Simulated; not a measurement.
## V_N-V_Ga (+1) in a 54-atom cell of GaN (F-43m)

How does the lattice of GaN (F-43m) respond to V_N-V_Ga at charge +1, and which states lie at the filling edge? The model is a cell of 54 host atoms with 1 N and 1 Ga taken out.

Calculated with an electronic-structure code; plane-wave PAW DFT, r2SCAN; relaxation and single points of a defect supercell at fixed charge in a uniform background.

**1. The structure**

The cell holds 52 atoms: 26 Ga and 26 N. Cell: a = 9.542 Å, b = 9.542 Å, c = 9.542 Å, α = 60.0°, β = 60.0°, γ = 60.0°. It derives from GaN (space group F-43m). Nearest the centre at fractional (0.375, 0.375, 0.542): N24 at 2.45 Å, Ga43 at 2.45 Å, Ga31 at 2.45 Å, N12 at 2.45 Å, Ga27 at 2.45 Å, N28 at 2.45 Å, Ga45 at 3.33 Å, N22 at 3.33 Å. The cell carries charge +1.

As a file:

```xyz
52
Lattice="0.0000 6.7473 6.7473 6.7473 0.0000 6.7473 6.7473 6.7473 0.0000" Properties=species:S:1:pos:R:3 pbc="T T T"
Ga    0.0000    0.0000    0.0000
N     1.1245    1.1245    1.1245
Ga    2.2491    2.2491    0.0000
N     3.3736    3.3736    1.1245
Ga    4.4982    4.4982    0.0000
N     5.6227    5.6227    1.1245
Ga    2.2491    0.0000    2.2491
N     3.3736    1.1245    3.3736
Ga    4.4982    2.2491    2.2491
N     5.6227    3.3736    3.3736
Ga    6.7473    4.4982    2.2491
N     7.8718    5.6227    3.3736
Ga    4.4982    0.0000    4.4982
N     5.6227    1.1245    5.6227
Ga    6.7473    2.2491    4.4982
N     7.8718    3.3736    5.6227
Ga    8.9964    4.4982    4.4982
N    10.1209    5.6227    5.6227
Ga    0.0000    2.2491    2.2491
N     1.1245    3.3736    3.3736
Ga    2.2491    4.4982    2.2491
N     3.3736    5.6227    3.3736
Ga    4.4982    6.7473    2.2491
N     5.6227    7.8718    3.3736
Ga    2.2491    2.2491    4.4982
N     3.3736    3.3736    5.6227
Ga    4.4982    4.4982    4.4982
N     7.8718    7.8718    5.6227
Ga    4.4982    2.2491    6.7473
N     5.6227    3.3736    7.8718
Ga    6.7473    4.4982    6.7473
N     7.8718    5.6227    7.8718
Ga    8.9964    6.7473    6.7473
N    10.1209    7.8718    7.8718
Ga    0.0000    4.4982    4.4982
N     1.1245    5.6227    5.6227
Ga    2.2491    6.7473    4.4982
N     3.3736    7.8718    5.6227
Ga    4.4982    8.9964    4.4982
N     5.6227   10.1209    5.6227
Ga    2.2491    4.4982    6.7473
N     3.3736    5.6227    7.8718
Ga    4.4982    6.7473    6.7473
N     5.6227    7.8718    7.8718
Ga    6.7473    8.9964    6.7473
N     7.8718   10.1209    7.8718
Ga    4.4982    4.4982    8.9964
N     5.6227    5.6227   10.1209
Ga    6.7473    6.7473    8.9964
N     7.8718    7.8718   10.1209
Ga    8.9964    8.9964    8.9964
N    10.1209   10.1209   10.1209
```

Known beforehand: the electronic dielectric constant, 6.00, and the static one, 10.56, computed on the host (DFPT, PBEsol, on the r2SCAN cell), and a cell off the functional's own equilibrium shifts the ionic part.

The cell's shortest repeat is 9.5 Å.

The run is spin-polarised, with the moment locked to 1 μB.

**2. Relaxation, r2SCAN**

Random displacements of about 0.05 Å break the site symmetry at the start, so that the relaxation can reach a distorted minimum if there is one. Forces are taken on a 2×2×2 shifted mesh. The cell holds 1 electron fewer than the neutral one, with a uniform background that keeps it neutral on the whole. The electron count is odd, so at least one spin is unpaired; this run locks the moment at 1 μB.

Input file qp1_M1.relax/input.yaml:

```yaml
crystal:
  lattice:
    - [0.0, 2.24909694, 2.24909694]
    - [2.24909694, 0.0, 2.24909694]
    - [2.24909694, 2.24909694, 0.0]
  atoms:
    - { symbol: Ga, position: [0.0, 0.0, 0.0] }
    - { symbol: "N", position: [0.25, 0.25, 0.25] }
  supercell: [3, 3, 3]
  defects: [{ vacancy: 27 }, { vacancy: 28 }]
total_charge: 1
basis:
  ecutwfc: 500
  xc_grid: 2
hamiltonian:
  xc: r2scan
  pseudopotentials: { kind: paw, paw: { folder: soft_1 } }
kpoints:
  mp_grid: { grid: [2, 2, 2], shift: [0.5, 0.5, 0.5] }
magnetization:
  spin_polarized: true
  initial_magnetization: 1
  spin_locking: { lock_magnetization: hard }
scf:
  occupations: { method: fixed }
  max_iter: 80
output:
  forces: true
  charged_corrections:
    epsilon: 6.0
    static_epsilon: 10.56
    defect_position: [0.375, 0.375, 0.541667]
relax:
  f_tol: 0.02
  max_steps: 80
  random_displacement: { amplitude: 0.05, seed: 7974 }
checkpoint:
  write: "../qp1_M1.relax.run"
  compress: false
  write_wavefunctions: true
  write_every: 100000
```

On the command line:

```bash
> dft run input.yaml --threads 8 --pin off --max-ram 15073MiB --backend cpu --events-out ev --progress --plain --runs-dir out
```

Numbers of over 12 decimals in the logs are rounded to 6 here.

What it wrote:

```text
[... repeated set-up lines and file paths are left out, and long positions are rounded to six places ...]
Warning: This run holds its total moment fixed (magnetization.spin_locking.lock_magnetization: hard) and mixes its density by anderson or broyden (scf.mixing.algorithm, typed or taken by auto). [...]
Engine: dft, aarch64-unknown-linux-gnu
Pseudopotentials: kind: paw
Pseudopotential: Ga, paw, valence charge 13, recommended cutoff 500 eV (meta_gga), soft_1/Ga.paw
Pseudopotential: N, paw, valence charge 5, recommended cutoff 500 eV (meta_gga), soft_1/N.paw
Functional definition: r2SCAN
  parameter k0 = 0.174
  parameter k1 = 0.065
  parameter a1 = 4.9479
  exchange = r2scan_x(k0 = k0, k1 = k1, a1 = a1)
  correlation = r2scan_c
Crystal: 52 atoms, lattice volume = 614.353 Å³
Basis set: ecut = 500 eV, 15593 PW (Γ), exchange–correlation on 144×144×144 points (8 copies of the dense FFT grid, shifted against one another)
Bands: 286, of which v1, the nominal top of the filled ones, is band 234 counted from 1 (233 counted from 0)
Symmetry: 1 space group operations
k-points: 4 of 8 (time reversal used)
Non-local potential: Ga, projectors of the file, l = 0: 2, l = 1: 2, l = 2: 3, l = 3: 1
Non-local potential: N, projectors of the file, l = 0: 2, l = 1: 2, l = 2: 1
PAW form: soft (Blöchl's): semilocal exchange-correlation on the pseudo side does not see the compensation charge
PAW frozen core: Ga, regenerated for the run's functional (the file was generated under x = pbe(κ = 0.804, μ = 0.219515), c = pbe(β = 0.066725))
PAW frozen core: N, regenerated for the run's functional (the file was generated under x = pbe(κ = 0.804, μ = 0.219515), c = pbe(β = 0.066725))
PAW one-centre angular grid: Ga, 590 points (default); XC on 160 Gauss nodes
PAW one-centre angular grid: N, 302 points (default); XC on 160 Gauss nodes
Initial density: superposition of atomic densities (chi_scale 0.1, normalization cell, long waves kept (reshape's long-wave potential 0.19 eV rms))
Starting moments: Σ|m| = 1 μB on 52 of 52 sites
Initial wavefunctions: pseudopotential atomic-orbital guess
Functional: x = r2scan, c = r2scan; τ floored in thin density (d = 2e-4 eV/Å³)
SCF iter   1: F=—  HF=-108600.468170 eV  |F-HF|=—  |Δ(HF+E_count)|=         —  Δρ=6.06e-2 (↑5.83e-2 ↓6.06e-2)  dr2=6.83e1  dr2_τ=1.74e0  dr2_m=2.06e-1  M=1.000 μB ∫|m|=1.064 μB  β_m=1.20  ethr=3.10e-3  ⟨swp⟩=4.0  Hψ=6019  notcnv=0  defer=378
preconditioner: auto → Resta (q_TF=auto, 2.606 Å⁻¹)  ε∞=4.3  [insulator: Δε(μ)=0.057 eV  Ē_g=17.790 eV  n_scr=168 (ndim 8)  ℏωp=32.4 eV  f_vac=0.005  ε∞_Penn≈4.3]
spin=Collinear: Resta preconditioning applied to the charge; magnetization (m = ρ↑ − ρ↓) channel mixes plain (no charge-response kernel on spin).
SCF iter   2: F=—  HF=-108588.910111 eV  |F-HF|=—  |Δ(HF+E_count)|=    1.16e1  Δρ=3.77e-2 (↑3.77e-2 ↓3.77e-2)  dr2=2.40e1  dr2_τ=1.12e-1  dr2_m=6.36e-2  M=1.000 μB ∫|m|=1.818 μB  β_m=1.20  ethr=3.10e-3  ⟨swp⟩=2.1  Hψ=4363  notcnv=0  defer=393  κ⁻¹=1.0e0(r=1)
SCF iter   3: F=—  HF=-108586.966903 eV  |F-HF|=—  |Δ(HF+E_count)|=    1.94e0  Δρ=2.03e-2 (↑1.87e-2 ↓2.03e-2)  dr2=6.23e0  dr2_τ=8.55e-2  dr2_m=3.48e-2  M=1.000 μB ∫|m|=2.832 μB  β_m=1.20  ethr=3.10e-3  ⟨swp⟩=2.4  Hψ=3251  notcnv=0  defer=397  κ⁻¹=2.9e-1(r=2)
SCF iter   4: F=—  HF=-108586.604007 eV  |F-HF|=—  |Δ(HF+E_count)|=   3.63e-1  Δρ=1.22e-2 (↑1.20e-2 ↓1.22e-2)  dr2=2.34e0  dr2_τ=1.62e-2  dr2_m=3.66e-3  M=1.000 μB ∫|m|=2.992 μB  β_m=1.20  ethr=1.33e-3  ⟨swp⟩=2.0  Hψ=2674  notcnv=0  defer=404  κ⁻¹=2.6e-2(r=3)
SCF iter   5: F=—  HF=-108586.544008 eV  |F-HF|=—  |Δ(HF+E_count)|=   6.00e-2  Δρ=6.99e-3 (↑6.26e-3 ↓6.99e-3)  dr2=1.25e0  dr2_τ=1.09e-2  dr2_m=1.55e-2  M=1.000 μB ∫|m|=2.632 μB  β_m=1.20  ethr=5.00e-4  ⟨swp⟩=2.4  Hψ=3602  notcnv=0  defer=404  κ⁻¹=4.8e-3(r=4)
SCF iter   6: F=—  HF=-108586.501148 eV  |F-HF|=—  |Δ(HF+E_count)|=   4.29e-2  Δρ=3.06e-3 (↑3.06e-3 ↓2.95e-3)  dr2=1.60e-1  dr2_τ=1.91e-3  dr2_m=4.07e-3  M=1.000 μB ∫|m|=2.802 μB  β_m=1.20  ethr=2.69e-4  ⟨swp⟩=2.0  Hψ=3069  notcnv=0  defer=404  κ⁻¹=4.7e-3(r=5)
SCF iter   7: F=—  HF=-108586.534838 eV  |F-HF|=—  |Δ(HF+E_count)|=   3.37e-2  Δρ=2.07e-3 (↑1.80e-3 ↓2.07e-3)  dr2=4.86e-2  dr2_τ=6.18e-4  dr2_m=3.81e-3  M=1.000 μB ∫|m|=2.861 μB  β_m=1.20  ethr=3.43e-5  ⟨swp⟩=2.0  Hψ=3915  notcnv=0  defer=404  κ⁻¹=5.9e-4(r=6)
SCF iter   8: F=—  HF=-108586.562734 eV  |F-HF|=—  |Δ(HF+E_count)|=   2.79e-2  Δρ=1.75e-3 (↑1.10e-3 ↓1.75e-3)  dr2=3.80e-2  dr2_τ=3.24e-4  dr2_m=2.52e-3  M=1.000 μB ∫|m|=2.965 μB  β_m=1.20  ethr=1.04e-5  ⟨swp⟩=3.0  Hψ=3657  notcnv=0  defer=404  κ⁻¹=1.2e-4(r=7)
SCF iter   9: F=—  HF=-108586.571593 eV  |F-HF|=—  |Δ(HF+E_count)|=   8.86e-3  Δρ=1.58e-3 (↑8.71e-4 ↓1.58e-3)  dr2=4.12e-2  dr2_τ=2.73e-4  dr2_m=1.79e-3  M=1.000 μB ∫|m|=2.984 μB  β_m=1.20  ethr=8.13e-6  ⟨swp⟩=2.5  Hψ=3776  notcnv=0  defer=404  κ⁻¹=2.8e-5(r=8)
SCF iter  10: F=—  HF=-108586.579277 eV  |F-HF|=—  |Δ(HF+E_count)|=   7.68e-3  Δρ=9.81e-4 (↑7.10e-4 ↓9.81e-4)  dr2=2.54e-2  dr2_τ=1.48e-4  dr2_m=3.46e-4  M=1.000 μB ∫|m|=2.996 μB  β_m=1.20  ethr=8.13e-6  ⟨swp⟩=3.0  Hψ=3652  notcnv=0  defer=404  κ⁻¹=2.4e-5(r=8)
SCF iter  11: F=—  HF=-108586.580924 eV  |F-HF|=—  |Δ(HF+E_count)|=   1.65e-3  Δρ=4.72e-4 (↑4.72e-4 ↓4.13e-4)  dr2=6.21e-3  dr2_τ=3.50e-5  dr2_m=1.14e-4  M=1.000 μB ∫|m|=2.994 μB  β_m=1.20  ethr=5.44e-6  ⟨swp⟩=2.1  Hψ=3692  notcnv=0  defer=404  κ⁻¹=5.7e-5(r=8)
SCF iter  12: F=—  HF=-108586.582184 eV  |F-HF|=—  |Δ(HF+E_count)|=   1.26e-3  Δρ=2.95e-4 (↑1.95e-4 ↓2.95e-4)  dr2=8.05e-4  dr2_τ=1.22e-5  dr2_m=7.97e-5  M=1.000 μB ∫|m|=2.982 μB  β_m=1.20  ethr=1.33e-6  ⟨swp⟩=2.0  Hψ=3858  notcnv=0  defer=404  κ⁻¹=6.2e-5(r=8)
SCF iter  13: F=—  HF=-108586.582558 eV  |F-HF|=—  |Δ(HF+E_count)|=   3.74e-4  Δρ=2.45e-4 (↑1.20e-4 ↓2.45e-4)  dr2=6.83e-4  dr2_τ=8.21e-6  dr2_m=4.03e-5  M=1.000 μB ∫|m|=2.977 μB  β_m=1.20  ethr=1.72e-7  ⟨swp⟩=2.0  Hψ=3628  notcnv=0  defer=404  κ⁻¹=1.1e-4(r=8)
SCF iter  14: F=—  HF=-108586.582631 eV  |F-HF|=—  |Δ(HF+E_count)|=   7.31e-5  Δρ=8.24e-5 (↑6.33e-5 ↓8.24e-5)  dr2=9.15e-5  dr2_τ=9.32e-7  dr2_m=1.90e-6  M=1.000 μB ∫|m|=2.977 μB  β_m=1.20  ethr=1.46e-7  ⟨swp⟩=2.0  Hψ=3615  notcnv=0  defer=404  κ⁻¹=2.8e-4(r=8)
SCF iter  15: F=—  HF=-108586.582654 eV  |F-HF|=—  |Δ(HF+E_count)|=   2.34e-5  Δρ=3.73e-5 (↑3.73e-5 ↓3.69e-5)  dr2=1.70e-5  dr2_τ=1.98e-7  dr2_m=1.14e-7  M=1.000 μB ∫|m|=2.978 μB  β_m=1.20  ethr=1.96e-8  ⟨swp⟩=2.0  Hψ=3603  notcnv=0  defer=404  κ⁻¹=3.3e-4(r=8)
[...]
SCF iter   4: F=—  HF=-108588.858691 eV  |F-HF|=—  |Δ(HF+E_count)|=   3.78e-5  Δρ=1.60e-5 (↑1.45e-5 ↓1.60e-5)  dr2=5.64e-6  dr2_τ=2.51e-8  dr2_m=6.17e-8  M=1.000 μB ∫|m|=1.367 μB  β_m=1.20  ethr=7.86e-9  ⟨swp⟩=2.0  Hψ=3766  notcnv=0  defer=368  κ⁻¹=6.0e-3(r=3)
SCF iter   5: F=—  HF=-108588.858692 eV  |F-HF|=—  |Δ(HF+E_count)|=   1.19e-6  Δρ=8.33e-6 (↑8.06e-6 ↓8.33e-6)  dr2=1.81e-6  dr2_τ=1.81e-8  dr2_m=6.06e-8  M=1.000 μB ∫|m|=1.367 μB  β_m=1.20  ethr=1.21e-9  ⟨swp⟩=2.0  Hψ=3604  notcnv=0  defer=368  κ⁻¹=4.0e-3(r=4)
SCF iter   6: F=—  HF=-108588.858693 eV  |F-HF|=—  |Δ(HF+E_count)|=   5.96e-7  Δρ=9.64e-6 (↑5.11e-6 ↓9.64e-6)  dr2=1.66e-6  dr2_τ=1.26e-8  dr2_m=8.67e-8  M=1.000 μB ∫|m|=1.367 μB  β_m=1.20  ethr=3.88e-10  ⟨swp⟩=2.0  Hψ=3604  notcnv=0  defer=368  κ⁻¹=9.0e-4(r=5)
SCF iter   7: F=—  HF=-108588.858693 eV  |F-HF|=—  |Δ(HF+E_count)|=   4.22e-9  Δρ=5.60e-6 (↑4.47e-6 ↓5.60e-6)  dr2=9.66e-7  dr2_τ=3.05e-9  dr2_m=1.10e-8  M=1.000 μB ∫|m|=1.367 μB  β_m=1.20  ethr=3.56e-10  ⟨swp⟩=2.0  Hψ=3599  notcnv=0  defer=368  κ⁻¹=4.3e-4(r=6)
SCF iter   8: F=—  HF=-108588.858693 eV  |F-HF|=—  |Δ(HF+E_count)|=   7.77e-8  Δρ=6.23e-6 (↑2.45e-6 ↓6.23e-6)  dr2=4.42e-7  dr2_τ=7.61e-9  dr2_m=5.23e-8  M=1.000 μB ∫|m|=1.367 μB  β_m=1.20  ethr=2.07e-10  ⟨swp⟩=2.0  Hψ=3614  notcnv=0  defer=368  κ⁻¹=5.7e-5(r=7)
SCF iter   9: F=—  HF=-108588.858693 eV  |F-HF|=—  |Δ(HF+E_count)|=   6.36e-9  Δρ=1.89e-6 (↑1.24e-6 ↓1.89e-6)  dr2=5.68e-8  dr2_τ=5.65e-10  dr2_m=3.41e-9  M=1.000 μB ∫|m|=1.367 μB  β_m=1.20  ethr=2.14e-11  ⟨swp⟩=2.0  Hψ=6905  notcnv=0  κ⁻¹=3.1e-5(r=8)
SCF iter  10: F=-108588.858693 eV  HF=-108588.858693 eV  |F-HF|=1.39e-8  |Δ(HF+E_count)|=  9.31e-10  Δρ=6.16e-7 (↑5.88e-7 ↓6.16e-7)  dr2=8.50e-9  dr2_τ=5.03e-11  dr2_m=9.41e-11  M=1.000 μB ∫|m|=1.367 μB  ethr=1.22e-11  ⟨swp⟩=3.0  Hψ=5872  notcnv=0
SCF 9 converged in 10 iterations: F = -108588.858693 eV  dr2 = 8.50e-9
relax step   9: F+E_penalty+E_count = -108588.85869310 eV  Δ(F+E_penalty+E_count) = -2.220e-4 eV  max|allowed force component| = 4.865e-3 eV/Å  Δτ_max = 0.0024 Å  (10 SCF iters, accepted)
NSCF: frozen V_eff on 4 k-points
the band table was solved once a step of the walk had ended and its energy, with any forces and stress, was formed, with the checks that follow a solve (9055 applications of the Hamiltonian). They found nothing against the state; [...]
iter 1 solved again at ethr=1.83e-12 eV; its pass at ethr=3.10e-3 eV (dr2=8.53e-9 eV) is discarded
SCF iter   1: F=—  HF=-108588.858693 eV  |F-HF|=—  |Δ(HF+E_count)|=         —  Δρ=6.16e-7 (↑5.88e-7 ↓6.16e-7)  dr2=8.52e-9  dr2_τ=5.03e-11  dr2_m=9.41e-11  M=1.000 μB ∫|m|=1.367 μB  β_m=1.20  ethr=1.83e-12  ⟨swp⟩=2.0  Hψ=7894  notcnv=0
SCF iter   2: F=-108588.858693 eV  HF=-108588.858693 eV  |F-HF|=7.52e-9  |Δ(HF+E_count)|=   7.74e-9  Δρ=4.75e-7 (↑4.46e-7 ↓4.75e-7)  dr2=5.72e-9  dr2_τ=1.96e-11  dr2_m=2.52e-11  M=1.000 μB ∫|m|=1.367 μB  ethr=1.82e-12  ⟨swp⟩=2.0  Hψ=4188  notcnv=0
SCF 10 converged in 2 iterations: F = -108588.858693 eV  dr2 = 5.72e-9
NSCF: frozen V_eff on 4 k-points
the band table was solved once a step of the walk had ended and its energy, with any forces and stress, was formed, with the checks that follow a solve (7003 applications of the Hamiltonian). They found nothing against the state; [...]
SCF converged after 2 iterations
Stability not checked: this state was not tested for a lower state beside it, because the mixer in use, unlike msr1, does not test its closes by its own steps (another_mixer; see scf.mixing.algorithm and scf.lower_state_search)
Magnetization: 1.0000 μB (234.0000 up, 233.0000 down)
Absolute magnetization: 1.3673 μB (∫|ρ↑−ρ↓|, with the PAW one-centre terms)
Spin contamination: 0.0278 ħ² per cell (⟨S²⟩ above its minimum at these occupations)
Per-site moments (μB) at R_I (Å): [(6.00882172474627e-5, 0.800425), (-0.00160883, 0.797351), (-0.000402889, 0.797351), [... 49 left out ...]
Free energy (F): -108588.858693 eV
Harris-Foulkes:  -108588.858693 eV  (|F-HF|=7.52e-9)
Internal energy: -108588.858693 eV  (E = F + TS)
E sigma→0 (E₀):  -108588.858693 eV
Fermi energy:    9.713109 (↑ 9.080757, ↓ 9.713109) eV
--- Per-component energies (eV) ---
  E_band       = -672.098281
  E_kinetic    = 6234.468322
  E_local      = -39951.271012  (includes V_loc(G=0)·N_el)
  E_nonlocal   = -1383.706923
  E_hartree    = 24794.628174
  E_xc         = -3000.398122
  E_vxc        = -3624.791197  (∫ρ·V_xc dr)
  E_paw        = -55665.028012  (= ΣΔE_a)
  E_vpaw       = -11734.693879  (= ΣTr[D̂ρ^β])
  E_aug_tail   = 0.000580  (compensation charges beyond the density's cutoff)
  E_vtau       = 198.638028  (kinetic-family band-sum trace: ∫τ·v_τ [+ j·A + Jᵃ·Aᵃ] dr)
  E_ewald      = -39599.803316
  E_core_change = -17.748384  (= ΣΔE_core)
  E_smearing   = -0.000000  (= −TS)
  E_closure    = -0.000000  (closes the sum)
  E_deformation_potential = 17.417033  (in the stress; not in F)
  Σ components = -108588.858693   (vs F -108588.858693, Δ=0.00e0)
--- Forces (eV/Å), atoms counted from 1 ---
  atom   1  Ga    -0.00136805     0.00124821    -0.00068310
  atom   2  N     -0.00063050    -0.00029770     0.00124948
  [... 7 atoms left out ...]
  atom  10  N      0.00117393     0.00259720     0.00310890
  atom  11  Ga    -0.00021095     0.00085840     0.00170164
  atom  12  N     -0.00082165    -0.00017266     0.00064519
  [... 9 atoms left out ...]
  atom  22  N      0.00234861     0.00286977     0.00216896
  atom  23  Ga     0.00028666     0.00080410    -0.00047990
  atom  24  N      0.00046025    -0.00207484     0.00034453
  [... 2 atoms left out ...]
  atom  27  Ga    -0.00173465    -0.00414948     0.00184917
  atom  28  N     -0.00399519    -0.00434507    -0.00274509
  [... 2 atoms left out ...]
  atom  31  Ga     0.00130476    -0.00183558     0.00188716
  [... 11 atoms left out ...]
  atom  43  Ga    -0.00106076    -0.00088113     0.00347476
  [... 9 atoms left out ...]
  max |Σ_I F_I| component: 8.46e-3 eV/Å
--- Charged-cell corrections in eV (Makov–Payne, q = +1.000 e, ε = 10.560) ---
  F (periodic)     = -108588.858693  (uncorrected; the corrections below are reported, never added to it)
  E_corr1          = +0.231646  (monopole, q²α_M/2εL)
  F Makov-Payne    = -108588.627047  (F + E_corr1; no measured alignment; for a localised charge, not one spread in a band: unchecked)
  no potential alignment in this run, which stands beside a crystal: run the host's input off dft write-host-input, and read the two finished runs by dft place-levels (neither reads a slab, a wire or a sheet, whose cell leaves a vacuum)
--- Band table (eV; the first three rows and the last of 8) ---
  k-point 0 ↑: bands = ["-7.9580", "-7.5939", "-7.5139", "-7.3980", [... 278 left out ...] "18.2078", "18.2256", "18.3833", "18.4574"]
  k-point 1 ↑: bands = ["-7.8490", "-7.5857", "-7.5381", "-7.5168", [... 278 left out ...] "17.9991", "18.1475", "18.1653", "18.5107"]
  [... further k-points left out ...]
--- Relaxed structure (9 steps of the walk, 8 accepted, 0 SCFs on fresh bases) ---
  F+E_penalty+E_count = -108588.85869310 eV   max|allowed force component| = 4.865e-3 eV/Å
  atoms:
    - { symbol: Ga, position: [-0.000812, 0.001123, -0.000841] }
    - { symbol: N, position: [0.081723, 0.083638, 0.084889] }
    [... 7 atoms left out ...]
    - { symbol: N, position: [0.081054, 0.418321, 0.418367] }
    - { symbol: Ga, position: [0.000105, 0.332199, 0.670901] }
    - { symbol: N, position: [0.066231, 0.423398, 0.754005] }
    [... 9 atoms left out ...]
    - { symbol: N, position: [0.416405, 0.082984, 0.418358] }
    - { symbol: Ga, position: [0.330272, 0.002007, 0.670880] }
    - { symbol: N, position: [0.421580, 0.067914, 0.754085] }
    [... 2 atoms left out ...]
    - { symbol: Ga, position: [0.318303, 0.320223, 0.320141] }
    - { symbol: N, position: [0.421212, 0.423099, 0.753127] }
    [... 2 atoms left out ...]
    - { symbol: Ga, position: [0.318534, 0.708519, 0.320446] }
    [... 11 atoms left out ...]
    - { symbol: Ga, position: [0.706623, 0.320446, 0.320431] }
    [... 9 atoms left out ...]
```

Wall time 10 min (8 threads of Arm Neoverse V2, shared host); peak memory 9.3 GiB.

Relaxation path:

```csv
step,energy less that of the first step (eV),largest force component (eV/Å)
1,0.0000,1.9634
2,-1.5496,1.0510
3,-2.1158,0.2139
4,-2.1885,0.2462
5,-2.2563,0.1836
6,-2.2270,0.2629
7,-2.2740,0.0658
8,-2.2758,0.0242
9,-2.2760,0.0049
```

Relaxation step 6 was tried and not accepted.

The atoms that moved most (Å, from the sites as typed, ahead of the random displacement, the mean shift of all atoms taken out):

```csv
atom,dx,dy,dz,length
Ga27,-0.182,-0.182,-0.190,0.321
Ga43,-0.179,0.190,0.182,0.319
Ga31,0.191,-0.179,0.182,0.318
N24,-0.081,0.069,-0.071,0.128
N12,0.068,-0.080,-0.070,0.126
N28,0.060,0.060,0.074,0.112
Ga25,-0.059,-0.059,-0.001,0.083
Ga7,-0.052,0.008,0.052,0.074
```

The largest force component ends at 0.0049 eV/Å, within the tolerance of 0.02 eV/Å. The energy fell by 2.28 eV, counted from the randomly displaced start.

Neighbours of the ideal centre at the end:

```csv
atom,distance (Å)
N28,2.548
N24,2.560
N12,2.570
Ga43,2.741
Ga27,2.751
Ga31,2.753
Ga39,3.302
Ga45,3.304
Ga33,3.312
Ga23,3.313
N38,3.314
Ga17,3.319
N22,3.319
N44,3.320
Ga11,3.321
N10,3.328
```

(Continued in part 2 of 2.)

[Logs are printed without paths, hosts, clocks, repeated set-up lines and the standing remarks that a program may print on its own settings, such as how far it seeks lower states.]

[Hosts, paths, dates, database ids (printed as entryN), source tags and the programs' standing remarks are cut or masked in the printed files.]

[A defect's name tells the site on which it was built; relaxed atoms can leave that site.]

[For some hosts the program warned that the k-mesh of the response run may be too coarse for force constants and the static dielectric constant; such warnings are not shown here.]
